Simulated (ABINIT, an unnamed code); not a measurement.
## Titanium: heat capacity C_V against temperature, fitted and tested on a withheld row

System: Titanium, 2 Ti in the cell, space group P6_3/mmc. Cell as run: a = 2.902, b = 2.902, c = 4.594 Å, angles 90.0, 90.0, 120.0°, 2 atoms.

Method: DFT PBEsol, scalar-relativistic, plane waves, PseudoDojo norm-conserving pseudopotentials (ABINIT 10.8.3). Settings shared by all rows: cutoff 38 Ha, 12×12×6 k-mesh, nonlocal form Legendre, Gaussian occupations, smearing width 0.01 Ha, 3×3×2 q-mesh, DOS mesh 18×18×10. These are harmonic frequencies at zero temperature: anharmonic shifts and linewidths and thermal expansion are left out. Electron-phonon sums were run after this but are left out, since no second program bore their λ out within 30 %; a λ that a log prints is not taken as a result. The q mesh stands for a supercell only 8.7 Å across, so branches between the solved wavevectors are rough. The cutoff lies under the value recommended for these files.

Harmonic thermodynamic functions per atom, summed over the density of states scaled to three modes an atom; melting is ignored.

Results; the value marked ? is withheld:

```tsv
temperature (K)	heat capacity C_V (J/mol-atom/K)
0	0.00
50	5.52
100	14.79
200	21.54
300	23.33
400	?
500	24.34
600	24.52
700	24.63
800	24.71
900	24.76
1000	24.79
```

Q: Choose a law, fit it, and give the withheld heat capacity C_V (temperature = 400 K).

**Law.** At high temperature the harmonic heat capacity approaches 3R as C_V = 3R (1 − Θ²/20T² + b/T⁴), a parabola in 1/T², with Θ the second-moment Debye temperature. Only rows above 0.85 × 3R are used. In symbols, C_V = c0 + c1 w + c2 w², w = 10⁴/T², with heat capacity C_V in J/mol-atom/K.

**Fit.** Least squares on 8 rows gives c0 = 24.9429, c1 = -15.2764 and c2 = 6.6649.

```tsv
temperature (K)	w	computed	fit	computed − fit
200	0.25	21.54	21.540	0.000
300	0.11111	23.33	23.328	0.002
500	0.04	24.34	24.343	-0.003
600	0.027778	24.52	24.524	-0.004
700	0.020408	24.63	24.634	-0.004
800	0.015625	24.71	24.706	0.004
900	0.012346	24.76	24.755	0.005
1000	0.01	24.79	24.791	-0.001
```

The intercept, 24.94, stands against 3R = 24.94 J/(mol K). From the linear term, Θ = √(−20 × 10⁴ c1 / c0) = 350 K.

**Prediction.** At temperature = 400 K, w = 0.0625, so the law predicts 24.014 J/mol-atom/K. The computed value is 24.02 J/mol-atom/K, within one unit of its last digit of the prediction. The row lies between fitted rows, so this is an interpolation. The miss is of the size of the rounding of the printed values.

Wall times in the study that this comes from, which may hold more runs than are used here (ABINIT, PBEsol, Ti, 2 atoms, k-mesh 12×12×6, cutoff 38 Ha), on shared hosts:

| run | q-mesh | hardware | wall time |
| --- | --- | --- | --- |
| single point | – | 16 MPI ranks of Arm Neoverse V1 | 12 s |
| phonons by linear response | 3×3×2 | 16 MPI ranks of Arm Neoverse V1 | 19 min |
| phonon density of states | 3×3×2 | 1 thread of Arm Neoverse V1 | 0.67 s |

Each time is that of one step. Some steps read the files of earlier runs, which need not all be listed here.

[Host names and launcher messages were left out of these logs when they were recorded.]

[Logs are printed without paths, hosts, clocks, repeated set-up lines and the standing remarks that a program may print on its own settings, such as how far it seeks lower states.]

[Hosts, paths, dates, database ids (printed as entryN), source tags and the programs' standing remarks are cut or masked in the printed files.]
